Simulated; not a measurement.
## ZnNi: which magnetic order is lowest

Does ZnNi prefer parallel or opposed moments?

Method: PBEsol; plane-wave spin-polarised DFT, collinear, default PAW files, self-consistent single point.

The database entry behind the starting cell is an old determination (1936), so it need not match the best structure at ambient conditions.

## 1. The structure

Symmetry: Pm-3m, No. 221, cubic system. The conventional cell has a = 2.908 Å, b = 2.908 Å, c = 2.908 Å, α = 90.00°, β = 90.00°, γ = 90.00°. Nearest to Zn lie 8 Ni at 2.52 Å. Nearest to Ni lie 8 Zn at 2.52 Å. Farther neighbours are not listed.

Coordinates:

```cif
data_structure
_symmetry_space_group_name_H-M 'Pm-3m'
_symmetry_Int_Tables_number 221
_cell_length_a 2.9083
_cell_length_b 2.9083
_cell_length_c 2.9083
_cell_angle_alpha 90.000
_cell_angle_beta 90.000
_cell_angle_gamma 90.000
_cell_volume 24.60
loop_
_atom_site_label
_atom_site_type_symbol
_atom_site_symmetry_multiplicity
_atom_site_Wyckoff_symbol
_atom_site_fract_x
_atom_site_fract_y
_atom_site_fract_z
_atom_site_occupancy
Zn1 Zn 1 b 0.50000 0.50000 0.50000 1
Ni1 Ni 1 a 0.00000 0.00000 0.00000 1
```

## 2. Order 1, typed as ferro +

The first start has every moment pointing the same way.

The input, input.yaml:

```yaml
crystal:
  lattice:
    - [2.9083, 0.0, 0.0]
    - [0.0, 2.9083, 0.0]
    - [0.0, 0.0, 2.9083]
  atoms:
    - { symbol: Zn, position: [0.5, 0.5, 0.5] }
    - { symbol: Ni, position: [0.0, 0.0, 0.0], spin: 1.0 }
magnetization:
  spin_polarized: true
kpoints:
  mp_grid: { grid: [16, 16, 16] }
hamiltonian:
  xc: pbesol
scf:
  occupations: { method: fermi_dirac, width: 0.05 }
  lower_state_search: "off"
checkpoint:
  write: ground.run
  compress: false
  write_wavefunctions: false
  write_every: 100000
```

Command:

```console
$ dft run input.yaml --threads 2 --pin off --max-ram 5120MiB --backend cpu --events-out ev --progress --plain --runs-dir out
```

Numbers of over 12 decimals in the logs are rounded to 6 here.

The program printed:

```text
Engine: dft, aarch64-unknown-linux-gnu
Pseudopotentials: kind: paw
Pseudopotential: Zn, paw, valence charge 12, recommended cutoff 420 eV (normal), Zn.paw
Pseudopotential: Ni, paw, valence charge 18, recommended cutoff 420 eV (normal), Ni.paw
Functional definition: PBEsol
  exchange = pbesol_x
  correlation = pbesol_c
Crystal: 2 atoms, lattice volume = 24.599 Å³
Basis set: ecut = 420 eV, 461 PW (Γ)
Bands: 20, of which v1, the nominal top of the filled ones, is band 15 counted from 1 (14 counted from 0)
Symmetry: 48 space group operations
Space group: Pm-3m (ITA 221), of the structure as read, at distance tolerance 2.9e-5 Å
Magnetic group: BNS 221.92 (UNI 1594), of the structure as read, at distance tolerance 2.9e-5 Å
k-points: 165 of 4096
Non-local potential: Zn, projectors of the file, l = 0: 2, l = 1: 2, l = 2: 3, l = 3: 1
Non-local potential: Ni, projectors of the file, l = 0: 3, l = 1: 2, l = 2: 3, l = 3: 1
PAW form: soft (Blöchl's): semilocal exchange-correlation on the pseudo side does not see the compensation charge
PAW frozen core: Zn, regenerated for the run's functional, and the local potential with it (the file was generated under x = pbe(κ = 0.804, μ = 0.219515), c = pbe(β = 0.066725))
PAW frozen core: Ni, regenerated for the run's functional, and the local potential with it (the file was generated under x = pbe(κ = 0.804, μ = 0.219515), c = pbe(β = 0.066725))
PAW one-centre angular grid: Zn, 590 points (default); XC on 64 Gauss nodes
PAW one-centre angular grid: Ni, 590 points (default); XC on 64 Gauss nodes
Initial density: superposition of atomic densities (chi_scale 0.1, normalization cell)
Starting moments: Σ|m| = 1 μB on 1 of 2 sites
Initial wavefunctions: pseudopotential atomic-orbital guess
Functional: x = pbesol(κ = 0.804, μ = 0.123457), c = pbesol(β = 0.046)
SCF iter   1: F=—  HF=-9087.618865 eV  |F-HF|=—  |Δ(HF+E_count)|=         —  Δρ=1.71e-1 (↑5.82e-2 ↓1.71e-1)  dr2=9.62e0  dr2_m=1.16e0  M=0.148 μB ∫|m|=0.214 μB  β_m=0.30  ethr=3.10e-3  ⟨swp⟩=5.3  Hψ=27994  notcnv=0
preconditioner: auto → none  [metal: Δε(μ)=0.018 eV  Ē_g=11.920 eV  σ=0.050 eV  W_gap=0.09  n_scr=6 (ndim 8)  ℏωp=35.1 eV  f_vac=0.000  D(μ)=0.71/eV (n_scr^D=6)  sad-step TF]
SCF iter   2: F=—  HF=-9086.663514 eV  |F-HF|=—  |Δ(HF+E_count)|=   9.55e-1  Δρ=6.19e-2 (↑6.19e-2 ↓2.59e-2)  dr2=4.90e-1  dr2_m=2.96e-1  M=0.289 μB ∫|m|=0.359 μB  β_m=0.30  ethr=3.10e-3  ⟨swp⟩=3.0  Hψ=16466  notcnv=0  defer=201
SCF iter   3: F=—  HF=-9086.416368 eV  |F-HF|=—  |Δ(HF+E_count)|=   2.47e-1  Δρ=4.32e-2 (↑2.36e-2 ↓4.32e-2)  dr2=2.99e-1  dr2_m=2.24e-1  M=0.239 μB ∫|m|=0.291 μB  β_m=0.30  ethr=1.63e-3  ⟨swp⟩=2.4  Hψ=12864  notcnv=0  defer=169
SCF iter   4: F=—  HF=-9086.322190 eV  |F-HF|=—  |Δ(HF+E_count)|=   9.42e-2  Δρ=2.56e-2 (↑2.56e-2 ↓2.15e-2)  dr2=2.37e-2  dr2_m=1.19e-1  M=0.234 μB ∫|m|=0.285 μB  β_m=0.30  ethr=9.98e-4  ⟨swp⟩=2.8  Hψ=10816  notcnv=0  defer=173
SCF iter   5: F=—  HF=-9086.320935 eV  |F-HF|=—  |Δ(HF+E_count)|=   1.26e-3  Δρ=2.12e-2 (↑2.12e-2 ↓1.50e-2)  dr2=9.80e-3  dr2_m=7.25e-2  M=0.219 μB ∫|m|=0.267 μB  β_m=0.30  ethr=7.91e-5  ⟨swp⟩=2.2  Hψ=13951  notcnv=0  defer=173
SCF iter   6: F=—  HF=-9086.332402 eV  |F-HF|=—  |Δ(HF+E_count)|=   1.15e-2  Δρ=1.53e-2 (↑1.53e-2 ↓1.48e-2)  dr2=1.19e-3  dr2_m=5.06e-2  M=0.200 μB ∫|m|=0.243 μB  β_m=0.30  ethr=3.27e-5  ⟨swp⟩=2.7  Hψ=12047  notcnv=0  defer=167
Mixer restart at iter 6: flushing history
spin-set hold released at iteration 6 (site moments contracting): the magnetisation degrees of freedom join the quasi-Newton model from the next iteration; the mixer history was flushed
SCF iter   7: F=—  HF=-9086.335390 eV  |F-HF|=—  |Δ(HF+E_count)|=   2.99e-3  Δρ=1.33e-2 (↑1.21e-2 ↓1.33e-2)  dr2=2.76e-4  dr2_m=3.61e-2  M=0.183 μB ∫|m|=0.221 μB  β_m=0.49  ethr=3.97e-6  ⟨swp⟩=2.1  Hψ=9153  notcnv=0  defer=167
SCF iter   8: F=—  HF=-9086.362563 eV  |F-HF|=—  |Δ(HF+E_count)|=   2.72e-2  Δρ=1.86e-2 (↑1.86e-2 ↓1.07e-2)  dr2=1.51e-1  dr2_m=4.03e-3  M=0.136 μB ∫|m|=0.159 μB  β_m=0.22  ethr=9.21e-7  ⟨swp⟩=3.1  Hψ=17010  notcnv=0  defer=167  recentre
SCF iter   9: F=—  HF=-9086.341368 eV  |F-HF|=—  |Δ(HF+E_count)|=   2.12e-2  Δρ=8.50e-3 (↑5.17e-3 ↓8.50e-3)  dr2=1.97e-3  dr2_m=1.05e-2  M=0.133 μB ∫|m|=0.158 μB  β_m=0.31  ethr=9.21e-7  ⟨swp⟩=3.2  Hψ=18721  notcnv=0  defer=162
SCF iter  10: F=—  HF=-9086.343456 eV  |F-HF|=—  |Δ(HF+E_count)|=   2.09e-3  Δρ=2.08e-3 (↑1.64e-3 ↓2.08e-3)  dr2=6.39e-5  dr2_m=7.60e-4  M=0.074 μB ∫|m|=0.087 μB  β_m=0.65  ethr=9.21e-7  ⟨swp⟩=2.1  Hψ=11468  notcnv=0  defer=162
SCF iter  11: F=—  HF=-9086.344271 eV  |F-HF|=—  |Δ(HF+E_count)|=   8.14e-4  Δρ=1.64e-3 (↑7.15e-4 ↓1.64e-3)  dr2=2.25e-4  dr2_m=2.80e-4  M=0.048 μB ∫|m|=0.056 μB  β_m=0.83  ethr=2.13e-7  ⟨swp⟩=2.0  Hψ=11308  notcnv=0  defer=162
SCF iter  12: F=—  HF=-9086.344734 eV  |F-HF|=—  |Δ(HF+E_count)|=   4.63e-4  Δρ=7.60e-4 (↑7.60e-4 ↓2.53e-4)  dr2=1.43e-4  dr2_m=1.98e-5  M=0.013 μB ∫|m|=0.014 μB  β_m=0.87  ethr=2.13e-7  ⟨swp⟩=2.1  Hψ=11528  notcnv=0  defer=162
SCF iter  13: F=—  HF=-9086.344740 eV  |F-HF|=—  |Δ(HF+E_count)|=   6.67e-6  Δρ=1.32e-4 (↑1.32e-4 ↓6.38e-5)  dr2=1.41e-6  dr2_m=2.05e-6  M=0.004 μB ∫|m|=0.004 μB  β_m=0.93  ethr=2.13e-7  ⟨swp⟩=1.8  Hψ=7679  notcnv=0  defer=162
iter 14 did not close the SCF: its close was put off for a magnetic moment that had not settled (scf_convergence_deferred on its scf_iter line)
SCF iter  14: F=-9086.344742 eV  HF=-9086.344742 eV  |F-HF|=1.71e-9  |Δ(HF+E_count)|=   2.13e-6  Δρ=9.19e-6 (↑7.70e-6 ↓9.19e-6)  dr2=1.20e-8  dr2_m=1.30e-8  M=0.000 μB ∫|m|=0.000 μB  β_m=0.97  ethr=3.33e-10  ⟨swp⟩=2.0  Hψ=22055  notcnv=0
iter 15 did not close the SCF: its close was put off for a magnetic moment that had not settled (scf_convergence_deferred on its scf_iter line)
SCF iter  15: F=-9086.344742 eV  HF=-9086.344742 eV  |F-HF|=1.84e-9  |Δ(HF+E_count)|=   1.98e-8  Δρ=2.80e-6 (↑1.06e-6 ↓2.80e-6)  dr2=1.23e-9  dr2_m=4.77e-10  M=0.000 μB ∫|m|=0.000 μB  β_m=0.97  ethr=4.00e-11  ⟨swp⟩=1.3  Hψ=18073  notcnv=0
SCF iter  16: F=-9086.344742 eV  HF=-9086.344742 eV  |F-HF|=1.39e-9  |Δ(HF+E_count)|=  2.40e-10  Δρ=1.37e-6 (↑1.37e-6 ↓1.03e-6)  dr2=8.75e-10  dr2_m=1.93e-11  M=0.000 μB ∫|m|=0.000 μB  ethr=4.09e-12  ⟨swp⟩=1.5  Hψ=18528  notcnv=0
WARN: the starting moments were not kept: the SCF closed with an absolute magnetisation of 1.1e-5 μB, where they sum to 1 μB in size (1 site). That is at most 0.1 of that sum. Measured as dr2_m measures the in/out step, that magnetisation stands 2.4e-10 eV from none, at or under the dr2_threshold of 1.0e-7 eV: it is no larger than a step whose dr2_m would equal this threshold. The system may hold no moment; this SCF  [...]
SCF 1 converged in 16 iterations: F = -9086.344742 eV  dr2 = 8.75e-10
  greatest PAW one-centre occupation: 1.001 electrons in one spin orbital (limit 2), on the Ni atom at site 1 (counted from 0), in its partial waves of l = 1
SCF converged after 16 iterations
Magnetization: 0.0000 μB (15.0000 up, 15.0000 down)
Absolute magnetization: 0.0000 μB (∫|ρ↑−ρ↓|, with the PAW one-centre terms)
Spin contamination: 0.0000 ħ² per cell (⟨S²⟩ above its minimum at these occupations)
Per-site moments (μB) at R_I (Å): [(4.8323466841444494e-8, 1.038948), (9.886596904001338e-6, 1.038948)]
Free energy (F): -9086.344742 eV
Harris-Foulkes:  -9086.344742 eV  (|F-HF|=1.39e-9)
Internal energy: -9086.333576 eV  (E = F + TS)
E sigma→0 (E₀):  -9086.339159 eV
Entropy (-TS):   -0.011166 eV (-5.583 meV/atom)
Fermi energy:    14.506337 eV
--- Per-component energies (eV) ---
  E_band       = -246.913090
  E_kinetic    = 416.008162
  E_local      = -5176.291644  (includes V_loc(G=0)·N_el)
  E_nonlocal   = 1252.873871
  E_hartree    = 2172.755297
  E_xc         = -220.764920
  E_vxc        = -162.589577  (∫ρ·V_xc dr)
  E_paw        = -3387.012566  (= ΣΔE_a)
  E_vpaw       = -922.424144  (= ΣTr[D̂ρ^β])
  E_aug_tail   = 0.000062  (compensation charges beyond the density's cutoff)
  E_ewald      = -4144.896483
  E_core_change = 0.994644  (= ΣΔE_core)
  E_smearing   = -0.011166  (= −TS)
  E_closure    = -0.000000  (closes the sum)
  Σ components = -9086.344742   (vs F -9086.344742, Δ=0.00e0)
```

Elapsed: 7.2 s, on 2 threads of Arm Neoverse V1, shared host; peak memory 0.41 GiB; 14 s of CPU time.

The site moment vanishes on all atoms.

The run ends non-magnetic by the rule used here (no moment over 0.15 μB; the largest is 0.000).

## 3. Start 2: antiferro q=(0,1/2,1/2) +−

Wavevectors q are in fractions of the reciprocal vectors of the first cell as typed.

Opposed moments come next; the k mesh has the same density, so that energies compare.

The cell is doubled to 4 atoms to hold this order.

input.yaml, the sections that differ from step 2:

```yaml
crystal:
  lattice:
    - [2.9083, 0.0, 0.0]
    - [0.0, 5.8166, 0.0]
    - [0.0, 2.9083, 2.9083]
  atoms:
    - { symbol: Zn, position: [0.5, 0.0, 0.5] }
    - { symbol: Zn, position: [0.5, 0.5, 0.5] }
    - { symbol: Ni, position: [0.0, 0.0, 0.0], spin: 1.0 }
    - { symbol: Ni, position: [0.0, 0.5, 0.0], spin: -1.0 }
kpoints:
  mp_grid: { grid: [16, 8, 16] }
# magnetization, hamiltonian, scf, checkpoint: as in step 2
```

The program printed:

```text
[...]
Crystal: 4 atoms, lattice volume = 49.198 Å³
Basis set: ecut = 420 eV, 961 PW (Γ)
Bands: 38, of which v1, the nominal top of the filled ones, is band 30 counted from 1 (29 counted from 0)
Symmetry: 16 space group operations
[...]
k-points: 225 of 2048
[...]
Starting moments: Σ|m| = 2 μB on 2 of 4 sites
Starting magnetic order: antiferromagnet; a translation exchanges its spin sublattices: spin-degenerate at every k-point
[...]
SCF iter   1: F=—  HF=-18175.245429 eV  |F-HF|=—  |Δ(HF+E_count)|=         —  Δρ=1.27e-1 (↑1.27e-1 ↓1.27e-1)  dr2=1.92e1  dr2_m=2.25e0  M=0.000 μB ∫|m|=0.443 μB  β_m=0.30  ethr=3.10e-3  ⟨swp⟩=5.3  Hψ=31583  notcnv=0  defer=4
[...]
spin=Collinear: Kerker preconditioning applied to the charge; magnetization (m = ρ↑ − ρ↓) channel mixes plain (no charge-response kernel on spin).
SCF iter   2: F=—  HF=-18173.321327 eV  |F-HF|=—  |Δ(HF+E_count)|=    1.92e0  Δρ=4.71e-2 (↑4.71e-2 ↓4.71e-2)  dr2=9.92e-1  dr2_m=5.69e-1  M=0.000 μB ∫|m|=0.719 μB  β_m=0.30  ethr=3.10e-3  ⟨swp⟩=3.0  Hψ=19140  notcnv=0  defer=501
[...]
SCF iter  18: F=-18172.689464 eV  HF=-18172.689464 eV  |F-HF|=1.09e-10  |Δ(HF+E_count)|=   1.83e-9  Δρ=4.70e-7 (↑4.70e-7 ↓4.70e-7)  dr2=3.14e-10  dr2_m=1.70e-11  M=0.000 μB ∫|m|=0.000 μB  ethr=1.51e-11  ⟨swp⟩=2.0  Hψ=21208  notcnv=0
[...]
SCF 1 converged in 18 iterations: F = -18172.689464 eV  dr2 = 3.14e-10
[...]
SCF converged after 18 iterations
Magnetization: 0.0000 μB (30.0000 up, 30.0000 down)
Absolute magnetization: 0.0000 μB (∫|ρ↑−ρ↓|, with the PAW one-centre terms)
[...]
Per-site moments (μB) at R_I (Å): [(-2.605422990326645e-18, 1.038948), (2.605422990326645e-18, 1.038948), (2.308266602826329e-6, 1.038948), (-2.308266602826329e-6, 1.038948)]
Free energy (F): -18172.689464 eV
[...]
Internal energy: -18172.667132 eV  (E = F + TS)
E sigma→0 (E₀):  -18172.678298 eV
Entropy (-TS):   -0.022332 eV (-5.583 meV/atom)
Fermi energy:    14.506342 eV
[...]
```

It took 18 s on 2 threads; peak memory 0.73 GiB; 37 s of CPU time.

The site moment vanishes on all atoms.

The run ends non-magnetic by the rule used here (no moment over 0.15 μB; the largest is 0.000).

## 4. Outcome

```yaml
lowest_state_found: non-magnetic
starts_that_kept_a_moment: 0 of 2
```

None of the 2 starts keeps a moment, so these runs find no magnetism at this level; orders in larger cells may still exist. The runs' energies spread over 0.0052 meV an atom.

To bear in mind: Only free energies at a smearing of 0.05 eV are compared; with states at the Fermi level the differences shift at zero width. Only the starts of this study were tried, which is no proof of the ground state: further patterns and wavevectors are not in the ranking. The cell is a database entry; whether it is the phase that this substance takes at low temperature was not checked, so the results belong to this structure alone. The program's own search for lower states was off in the run that this rests on.

[Logs and program files are shortened in this print: banners, set-up blocks, solver, clock and traceback lines can be left out without a mark of their own.]

[Logs are printed without paths, hosts, clocks, repeated set-up lines and the standing remarks that a program may print on its own settings, such as how far it seeks lower states.]

[Hosts, paths, dates, database ids (printed as entryN), source tags and the programs' standing remarks are cut or masked in the printed files.]

[Where a cell is said to come from a database of computed structures, the database is the Materials Project.]
